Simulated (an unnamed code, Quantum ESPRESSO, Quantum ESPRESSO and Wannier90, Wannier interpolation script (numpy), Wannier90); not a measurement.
# Berry curvature and Hall response of MnV

How large a transverse current does the Berry curvature of MnV drive, and how does it follow the filling?

Main program and level: Quantum ESPRESSO and Wannier90; PBE, plane waves, spinors with spin–orbit coupling; Wannier interpolation.

## 1. Set-up

Symmetry: Cmmm, No. 65, orthorhombic system. The conventional cell has a = 2.878 Å, b = 4.167 Å, c = 3.969 Å, α = 90.00°, β = 90.00°, γ = 90.00°. Nearest to Mn lie 4 V at 2.45 Å and 4 Mn at 2.53 Å. V has 4 Mn at 2.45 Å and 4 V at 2.53 Å nearest. Farther neighbours are not listed.

As a file:

```cif
data_structure
_symmetry_space_group_name_H-M 'Cmmm'
_symmetry_Int_Tables_number 65
_cell_length_a 2.8782
_cell_length_b 4.1672
_cell_length_c 3.9691
_cell_angle_alpha 90.000
_cell_angle_beta 90.000
_cell_angle_gamma 90.000
_cell_volume 47.61
loop_
_atom_site_label
_atom_site_type_symbol
_atom_site_symmetry_multiplicity
_atom_site_Wyckoff_symbol
_atom_site_fract_x
_atom_site_fract_y
_atom_site_fract_z
_atom_site_occupancy
Mn1 Mn 2 a 0.00000 0.00000 0.00000 1
V1 V 2 c 0.50000 0.00000 0.50000 1
```

The cell is taken from the Materials Project. The cell comes from a database of computed structures and need not be a phase that has been made.

## 2. SCF on spinors

Without spin–orbit coupling the anomalous Hall conductivity of a collinear magnet vanishes, so the run uses two-component states. It also sets the energy scale for the windows of the Wannier step. With the coupling on, the direction of the moments lowers the symmetry and decides which components may be finite.

Starting order: parallel moments, majority spin along (0.00, 0.00, 1.00).

File scf.in:

```
&control
  calculation = 'scf', prefix = 'w', outdir = './tmp', pseudo_dir = './pseudo'
/
&system
  ibrav = 0, nat = 2, ntyp = 2
  ecutwfc = 82
  occupations = 'smearing', smearing = 'fd', degauss = 0.003675
  nbnd = 55
  noncolin = .true., lspinorb = .true.
  starting_magnetization(1) = 0.350, angle1(1) = 0.0000, angle2(1) = 0.0000
/
&electrons
  conv_thr = 1e-09, mixing_beta = 0.4, mixing_mode = 'plain', electron_maxstep = 100
/
CELL_PARAMETERS angstrom
 1.43911800 -2.08357800 0.00000000
 1.43911800 2.08357800 0.00000000
 0.00000000 0.00000000 3.96912600
ATOMIC_SPECIES
 Mn 1.0 Mn.upf
 V 1.0 V.upf
ATOMIC_POSITIONS crystal
 Mn 0.00000000 0.00000000 0.00000000
 V 0.50000000 0.50000000 0.50000000
K_POINTS automatic
 9 9 5 0 0 0
```

Started as:

```bash
$ OMP_NUM_THREADS=1 mpirun -n 2 pw.x -nk 2 -in scf.in > scf.out
```

Log:

```text
[excerpt: banner, timings and solver notes left out]
Program PWSCF v.7.5 starts
     bravais-lattice index     =            0
     lattice parameter (alat)  =       4.7853  a.u.
     unit-cell volume          =     160.6304 (a.u.)^3
     number of atoms/cell      =            2
     number of atomic types    =            2
     number of electrons       =        28.00
     number of Kohn-Sham states=           55
     kinetic-energy cutoff     =      82.0000  Ry
     charge density cutoff     =     328.0000  Ry
     scf convergence threshold =      1.0E-09
     mixing beta               =       0.4000
     number of iterations used =            8  plain     mixing
     Exchange-correlation= PBE
                           (   1   4   3   4   0   0   0)
     Noncollinear calculation with spin-orbit
     celldm(1)=   4.785284  celldm(2)=   0.000000  celldm(3)=   0.000000
     celldm(4)=   0.000000  celldm(5)=   0.000000  celldm(6)=   0.000000
     crystal axes: (cart. coord. in units of alat)
               a(1) = (   0.568313  -0.822813   0.000000 )
               a(2) = (   0.568313   0.822813   0.000000 )
               a(3) = (   0.000000   0.000000   1.567422 )
     reciprocal axes: (cart. coord. in units 2 pi/alat)
               b(1) = (  0.879797 -0.607672  0.000000 )
               b(2) = (  0.879797  0.607672 -0.000000 )
               b(3) = ( -0.000000  0.000000  0.637990 )
     PseudoPot. # 1 for Mn read from file:
     ./pseudo/Mn.upf
     Pseudo is Norm-conserving + core correction, Zval = 15.0
     Generated using ONCVPSP code by D. R. Hamann
     PseudoPot. # 2 for V  read from file:
     ./pseudo/V.upf
     Pseudo is Norm-conserving + core correction, Zval = 13.0
     Generated using ONCVPSP code by D. R. Hamann
     atomic species   valence    mass     pseudopotential
     Mn               15.00     1.00000     Mn( 1.00)
     V                13.00     1.00000     V ( 1.00)
      8 Sym. Ops., with inversion, found
   Cartesian axes
     site n.     atom                  positions (alat units)
         1        Mn     tau(   1) = (   0.0000000   0.0000000   0.0000000  )
         2        V      tau(   2) = (   0.5683129   0.0000000   0.7837111  )
     number of k points=    75  Fermi-Dirac smearing, width (Ry)=  0.0037
                       cart. coord. in units 2pi/alat
        k(    1) = (   0.0000000   0.0000000   0.0000000), wk =   0.0024691
        k(    2) = (   0.0000000   0.0000000   0.1275980), wk =   0.0049383
[... cut ...]
    19.2061  19.2156  20.1242  20.1457  20.2058  20.2744  20.6759  20.7386
    21.5228  21.5314  21.8674  21.8952  22.5110  22.5832  28.6740  28.7019
    29.1078  29.1101  29.3406  29.3565  29.5673  29.5700  36.0361  36.0656
    36.1153  36.1293  36.7166  36.7311  40.2850  40.3036  41.9812
          k = 0.0000-0.5402 0.1276 (  2031 PWs)   bands (ev):
   -60.4794 -60.3111 -44.9698 -44.9058 -30.1518 -30.0546 -28.9973 -28.8383
   -28.7403 -28.6945 -19.6761 -19.6398 -18.8924 -18.8644 -18.6367 -18.6223
    14.9284  15.0123  15.0989  15.1313  15.1524  15.1601  16.8627  16.9342
    18.0958  18.1247  19.6745  19.7637  20.1382  20.2656  21.0860  21.0914
    21.1313  21.1492  22.0397  22.0679  22.5124  22.5851  27.3066  27.3132
    28.6222  28.6585  30.3341  30.3486  30.5326  30.5349  35.7224  35.7621
    36.7307  36.7309  37.3843  37.3953  38.2414  38.2524  43.3735
          k = 0.0000-0.5402 0.2552 (  2010 PWs)   bands (ev):
   -60.4793 -60.3110 -44.9706 -44.9066 -30.1504 -30.0527 -28.9963 -28.8364
   -28.7373 -28.6903 -19.6803 -19.6446 -18.8969 -18.8701 -18.6453 -18.6325
    15.4359  15.5706  15.7042  15.7523  15.7971  15.8093  16.7613  16.7962
    17.7209  17.8272  18.8142  18.9320  19.5985  19.6034  20.2585  20.3143
    20.3748  20.3839  22.4965  22.5714  23.8529  23.8765  25.5739  25.5920
    28.4862  28.5466  30.2737  30.2990  32.6571  32.6619  35.4411  35.4512
    35.5949  35.6503  37.6249  37.6540  39.3326  39.3330  43.1379
     the Fermi energy is    18.9067 ev
!    total energy              =    -365.42365506 Ry
     estimated scf accuracy    <          7.7E-10 Ry
     smearing contrib. (-TS)   =      -0.00105263 Ry
     internal energy E=F+TS    =    -365.42260244 Ry
     The total energy is F=E-TS. E is the sum of the following terms:
     one-electron contribution =    -119.35289169 Ry
     hartree contribution      =      76.29135087 Ry
     xc contribution           =     -59.41221938 Ry
     ewald contribution        =    -262.94884223 Ry
     total magnetization       =     0.00     0.00     0.09 Bohr mag/cell
     absolute magnetization    =     0.24 Bohr mag/cell
     convergence has been achieved in  22 iterations
     XML data file, charge density, pseudopotentials, collected wavefunctions
     Called by init_run:
     Called by electrons:
     Called by c_bands:
     Called by *egterg:
     Called by h_psi:
                                        0.00s GPU  (    2914 calls)
     General routines
     Parallel routines
=------------------------------------------------------------------------------=
   JOB DONE.
=------------------------------------------------------------------------------=
=------------------------------------------------------------------------------=
   JOB DONE.
=------------------------------------------------------------------------------=
```

It took 4 min on 2 MPI ranks of Arm Neoverse V2, shared host.

Numbers from this step:

- Fermi energy: 18.91 eV
- magnetization: 0, 0, 0.09 μB
- absolute magnetization: 0.24 μB

Spin moment in the sphere by atom:

| atom | x (μB) | y (μB) | z (μB) | size |
| --- | --- | --- | --- | --- |
| Mn1 | 0.000 | 0.000 | 0.160 | 0.160 |
| V2 | 0.000 | 0.000 | -0.060 | 0.060 |

The largest moment ends at 0.16 μB, far under the largest typed one.

## 3. States along a path

A path that lies mostly off the mesh serves as the test of the interpolation.

File bands.in:

```
&control
  calculation = 'bands', prefix = 'w', outdir = './tmp', pseudo_dir = './pseudo', verbosity = 'low'
/
&system
  ibrav = 0, nat = 2, ntyp = 2
  ecutwfc = 82
  occupations = 'smearing', smearing = 'fd', degauss = 0.003675
  nbnd = 55
  noncolin = .true., lspinorb = .true.
  starting_magnetization(1) = 0.350, angle1(1) = 0.0000, angle2(1) = 0.0000
/
&electrons
  conv_thr = 1e-09, mixing_beta = 0.4, mixing_mode = 'plain', electron_maxstep = 100, diago_full_acc = .true.
/
CELL_PARAMETERS angstrom
 1.43911800 -2.08357800 0.00000000
 1.43911800 2.08357800 0.00000000
 0.00000000 0.00000000 3.96912600
ATOMIC_SPECIES
 Mn 1.0 Mn.upf
 V 1.0 V.upf
ATOMIC_POSITIONS crystal
 Mn 0.00000000 0.00000000 0.00000000
 V 0.50000000 0.50000000 0.50000000
K_POINTS crystal_b
6
 0.00000000 0.00000000 0.00000000 10
 -0.50000000 0.50000000 0.00000000 10
 -0.36926508 0.63073492 0.00000000 10
 0.36926508 0.36926508 0.00000000 10
 0.00000000 0.00000000 0.00000000 10
 0.00000000 0.00000000 0.50000000 10
```

Started as:

```bash
$ OMP_NUM_THREADS=1 mpirun -n 2 pw.x -nk 2 -in bands.in > bands.out
```

Log:

```text
[excerpt: banner, timings and solver notes left out]
[banner, memory and clock lines left out]
     bravais-lattice index     =            0
     lattice parameter (alat)  =       4.7853  a.u.
     unit-cell volume          =     160.6304 (a.u.)^3
     number of atoms/cell      =            2
     number of atomic types    =            2
     number of electrons       =        28.00
     number of Kohn-Sham states=           55
     kinetic-energy cutoff     =      82.0000  Ry
     charge density cutoff     =     328.0000  Ry
     Exchange-correlation= PBE
[...]
-60.5553 -60.3874 -45.1860 -45.1221 -29.9668 -29.9077 -28.7195 -28.7065
   -28.6593 -28.5168 -19.3707 -19.3417 -18.5354 -18.5172 -18.2288 -18.1682
    13.3001  13.3246  13.8651  13.8990  17.0158  17.1268  17.5807  17.6907
    18.0469  18.1210  18.4751  18.5414  18.7437  18.8786  18.9776  19.0450
    19.2403  19.4291  20.5399  20.5567  20.5939  20.6290  21.1459  21.2012
    35.5405  35.5643  36.8504  36.8731  37.9218  37.9444  38.6946  38.7090
    41.0886  41.0979  42.7375  42.7700  43.3167  43.3539  44.6078
     XML data file, pseudopotentials, collected wavefunctions
                                        0.00s GPU  (    1210 calls)
                                        0.00s GPU  (    1210 calls)
```

It took 60 s on 2 MPI ranks.

## 4. Non-self-consistent run

This interface needs every point of a uniform mesh, without symmetry, and many empty states for the outer window.

File nscf.in:

```
&control
  calculation = 'nscf', prefix = 'w', outdir = './tmp', pseudo_dir = './pseudo', verbosity = 'low'
/
&system
  ibrav = 0, nat = 2, ntyp = 2
  ecutwfc = 82
  occupations = 'smearing', smearing = 'fd', degauss = 0.003675
  nbnd = 90
  noncolin = .true., lspinorb = .true.
  starting_magnetization(1) = 0.350, angle1(1) = 0.0000, angle2(1) = 0.0000
  nosym = .true., noinv = .true.
/
&electrons
  conv_thr = 1e-09, mixing_beta = 0.4, mixing_mode = 'plain', electron_maxstep = 100, diago_full_acc = .true.
/
CELL_PARAMETERS angstrom
 1.43911800 -2.08357800 0.00000000
 1.43911800 2.08357800 0.00000000
 0.00000000 0.00000000 3.96912600
ATOMIC_SPECIES
 Mn 1.0 Mn.upf
 V 1.0 V.upf
ATOMIC_POSITIONS crystal
 Mn 0.00000000 0.00000000 0.00000000
 V 0.50000000 0.50000000 0.50000000
K_POINTS crystal
144
 0.0000000000 0.0000000000 0.0000000000 0.00694444
 0.0000000000 0.0000000000 0.2500000000 0.00694444
 0.0000000000 0.0000000000 0.5000000000 0.00694444
 ... (the rest of the uniform mesh)
```

Started as:

```bash
$ OMP_NUM_THREADS=1 mpirun -n 2 pw.x -nk 2 -in nscf.in > nscf.out
```

Log:

```text
[excerpt: banner, timings and solver notes left out]
[banner, memory and clock lines left out]
     bravais-lattice index     =            0
     lattice parameter (alat)  =       4.7853  a.u.
     unit-cell volume          =     160.6304 (a.u.)^3
     number of atoms/cell      =            2
     number of atomic types    =            2
     number of electrons       =        28.00
     number of Kohn-Sham states=           90
     kinetic-energy cutoff     =      82.0000  Ry
     charge density cutoff     =     328.0000  Ry
[...]
new r_m :   0.3993 (alat units)  1.9109 (a.u.) for type    2
     The potential is recalculated from file :
     ./tmp/w.save/charge-density
     Starting wfcs are   40 randomized atomic wfcs +   50 random wfcs
     Band Structure Calculation
     End of band structure calculation
     Number of k-points >= 100: set verbosity='high' to print the bands.
     the Fermi energy is    18.9432 ev
     (compare with:    18.9067 eV, computed in scf)
     XML data file, pseudopotentials, collected wavefunctions
                                        0.00s GPU  (    2610 calls)
                                        0.00s GPU  (    2610 calls)
```

It took 4.9 min on 2 MPI ranks; 9.9 min of CPU time.

## 5. The interface to Wannier90

Overlaps between neighbouring points give spreads and the position operator; the spin matrices serve the spin current.

File pw2wan.in:

```
&inputpp
  outdir = './tmp', prefix = 'w', seedname = 'w'
  write_mmn = .true., write_amn = .true., write_spn = .true., spn_formatted = .true.
/
```

Started as:

```bash
$ OMP_NUM_THREADS=1 mpirun -n 2 pw2wannier90.x -in pw2wan.in > pw2wannier90.out
```

Log:

```text
[excerpt: banner, timings and solver notes left out]
[banner, memory and clock lines left out]
     Reading nscf_save data
     ./tmp/w.save/
     IMPORTANT: XC functional enforced from input :
     Exchange-correlation= PBE
                           (   1   4   3   4   0   0   0)
     Any further DFT definition will be discarded
     Please, verify this is what you really want
     Reading collected, re-writing distributed wavefunctions
      Spin CASE ( non-collinear )
  Wannier mode is: standalone
  -----------------
  *** Reading nnkp
  -----------------
[...]
0.000000    0.000000    0.000000  1  1  1    1.000000
[... cut ...]
  *** Compute  A projections
  Number of local k points =      144
  AMN calculated
  ---------------
  *** Compute  M
  ---------------
  Number of local k points =      144
  MMN calculated
  ------------------
  *** Compute  Spin
  ------------------
  Number of local k points =      144
  SPIN calculated
  *** Orbital terms are not computed
  *** SHC terms are not computed
  ----------------
  *** Write bands
  ----------------
  *** Plot info is not printed
  *** Parity info is not printed
  ------------
  *** Stop pp
  ------------
     Internal routines:
     Internal routines:
```

Elapsed: 71 s, on 2 MPI ranks; 2.4 min of CPU time.

## 6. Wannier90

Wannier90 first disentangles the subspace, then fixes the gauge.

File w.win:

```
num_wann = 36
num_bands = 74
exclude_bands = 1-16
dis_win_max = 69.12
dis_froz_max = 21.91
dis_num_iter = 200
dis_conv_tol = 1e-7
dis_mix_ratio = 0.8
num_iter = 200
conv_tol = 1e-6
conv_window = 4
num_print_cycles = 50
guiding_centres = true
spinors = true
spn_formatted = true
write_u_matrices = true
begin projections
f=0.000000,0.000000,0.000000:s;p;d
f=0.500000,0.500000,0.500000:s;p;d
end projections
begin unit_cell_cart
ang
 1.43911800 -2.08357800 0.00000000
 1.43911800 2.08357800 0.00000000
 0.00000000 0.00000000 3.96912600
end unit_cell_cart
begin atoms_frac
Mn 0.00000000 0.00000000 0.00000000
V 0.50000000 0.50000000 0.50000000
end atoms_frac
mp_grid = 6 6 4
begin kpoints
 0.0000000000 0.0000000000 0.0000000000
 0.0000000000 0.0000000000 0.2500000000
 0.0000000000 0.0000000000 0.5000000000
 ... (the rest of the uniform mesh)
end kpoints
```

Started as:

```bash
$ OMP_NUM_THREADS=1 mpirun -n 2 wannier90.x w > wannier90.out
```

Log:

```text
[excerpt: banners, tables of k-points and intermediate centres left out]
                                    SYSTEM
                                    ------
                              Lattice Vectors (Ang)
                    a_1     1.439118  -2.083578   0.000000
                    a_2     1.439118   2.083578   0.000000
                    a_3     0.000000   0.000000   3.969126
                   Unit Cell Volume:      23.80296  (Ang^3)
                        Reciprocal-Space Vectors (Ang^-1)
                    b_1     2.182999  -1.507787   0.000000
                    b_2     2.182999   1.507787  -0.000000
                    b_3    -0.000000   0.000000   1.583015
 *----------------------------------------------------------------------------*
 |   Site       Fractional Coordinate          Cartesian Coordinate (Ang)     |
 +----------------------------------------------------------------------------+
 | mn   1   0.00000   0.00000   0.00000   |    0.00000   0.00000   0.00000    |
 | v    1   0.50000   0.50000   0.50000   |    1.43912   0.00000   1.98456    |
 *----------------------------------------------------------------------------*
                                ------------
                                K-POINT GRID
                                ------------
             Grid size =  6 x  6 x  4      Total points =  144
 *---------------------------------- MAIN ------------------------------------*
 |  Number of Wannier Functions               :                36             |
 |  Number of Objective Wannier Functions     :                36             |
 |  Number of input Bloch states              :                74             |
[... cut ...]
  WF centre and spread    4  ( -0.001123, -0.250166,  0.531271 )     0.86284437
  WF centre and spread    5  (  0.620032, -0.007018, -0.006151 )     0.83243295
  WF centre and spread    6  (  0.634572,  0.003352, -0.000884 )     0.83325098
  WF centre and spread    7  ( -0.001670,  0.450847, -0.413147 )     0.83710795
  WF centre and spread    8  ( -0.004218,  0.565281, -0.157184 )     0.83008835
  WF centre and spread    9  (  0.001153, -0.001773, -0.017737 )     0.49787809
  WF centre and spread   10  (  0.001579, -0.027069, -0.451912 )     0.81838266
  WF centre and spread   11  (  0.001365, -0.000061,  0.001238 )     0.48437716
  WF centre and spread   12  ( -0.000036, -0.000001,  0.001323 )     0.48669819
  WF centre and spread   13  (  0.006119,  0.427527,  0.426196 )     0.83430121
  WF centre and spread   14  ( -0.000781,  0.220162,  0.235413 )     0.69656792
  WF centre and spread   15  ( -0.616228,  0.007156,  0.003834 )     0.82989197
  WF centre and spread   16  (  0.003869, -0.508558, -0.152776 )     0.81295706
  WF centre and spread   17  (  0.003261, -0.000273, -0.000069 )     0.50388809
  WF centre and spread   18  (  0.000136,  0.001472,  0.000000 )     0.50597873
  WF centre and spread   19  (  1.436271, -0.483156,  1.510651 )     0.90695758
  WF centre and spread   20  (  0.771030,  0.002399,  1.982322 )     0.90598973
  WF centre and spread   21  (  1.438775, -0.478456,  2.462488 )     0.90664228
  WF centre and spread   22  (  1.439186,  0.462118,  2.471649 )     0.90436412
  WF centre and spread   23  (  2.107917, -0.001999,  1.982798 )     0.90500971
  WF centre and spread   24  (  2.107328, -0.000358,  1.983366 )     0.90585340
  WF centre and spread   25  (  1.439078,  0.480055,  1.507609 )     0.90685299
  WF centre and spread   26  (  1.438522, -0.478053,  1.503289 )     0.90651245
  WF centre and spread   27  (  1.439235, -0.000106,  1.983139 )     0.60560764
  WF centre and spread   28  (  1.439291,  0.000269,  1.968890 )     0.60687642
  WF centre and spread   29  (  1.439327, -0.000011,  1.984834 )     0.60122607
  WF centre and spread   30  (  1.439050,  0.000011,  1.986234 )     0.60007097
  WF centre and spread   31  (  1.441263,  0.481746,  2.459145 )     0.90637028
  WF centre and spread   32  (  1.438007, -0.485001,  2.451950 )     0.90437810
  WF centre and spread   33  (  0.770718,  0.001983,  1.985917 )     0.90477020
  WF centre and spread   34  (  1.440474,  0.499768,  1.529548 )     0.90683559
  WF centre and spread   35  (  1.439473, -0.000025,  1.984564 )     0.60853006
  WF centre and spread   36  (  1.439173, -0.001103,  1.984573 )     0.60781659
  Sum of centres and spreads ( 25.904047,  0.000627, 35.725235 )    27.67475380
         Spreads (Ang^2)       Omega I      =    22.768655864
        ================       Omega D      =     0.012155509
                               Omega OD     =     4.893942409
    Final Spread (Ang^2)       Omega Total  =    27.674753783
 Writing checkpoint file w.chk... done
 *---------------------------------------------------------------------------*
 |                               PLOTTING                                    |
 *---------------------------------------------------------------------------*
 *===========================================================================*
 *===========================================================================*
 All done: wannier90 exiting
```

Numbers from this step:

```yaml
gauge_invariant_spread: 22.77 Å²
diagonal_spread: 0.01216 Å²
off_diagonal_spread: 4.894 Å²
total_spread: 27.67 Å²
```

(Part 1 of 3 ends here.)

[Logs and program files are shortened in this print: banners, set-up blocks, solver, clock and traceback lines can be left out without a mark of their own.]

[Logs are printed without paths, hosts, clocks, repeated set-up lines and the standing remarks that a program may print on its own settings, such as how far it seeks lower states.]

[Hosts, paths, dates, database ids (printed as entryN), source tags and the programs' standing remarks are cut or masked in the printed files.]

[Where a cell is said to come from a database of computed structures, the database is the Materials Project.]

[Lattice constants of own cells that a recipe calls measured were typed without a cited source.]
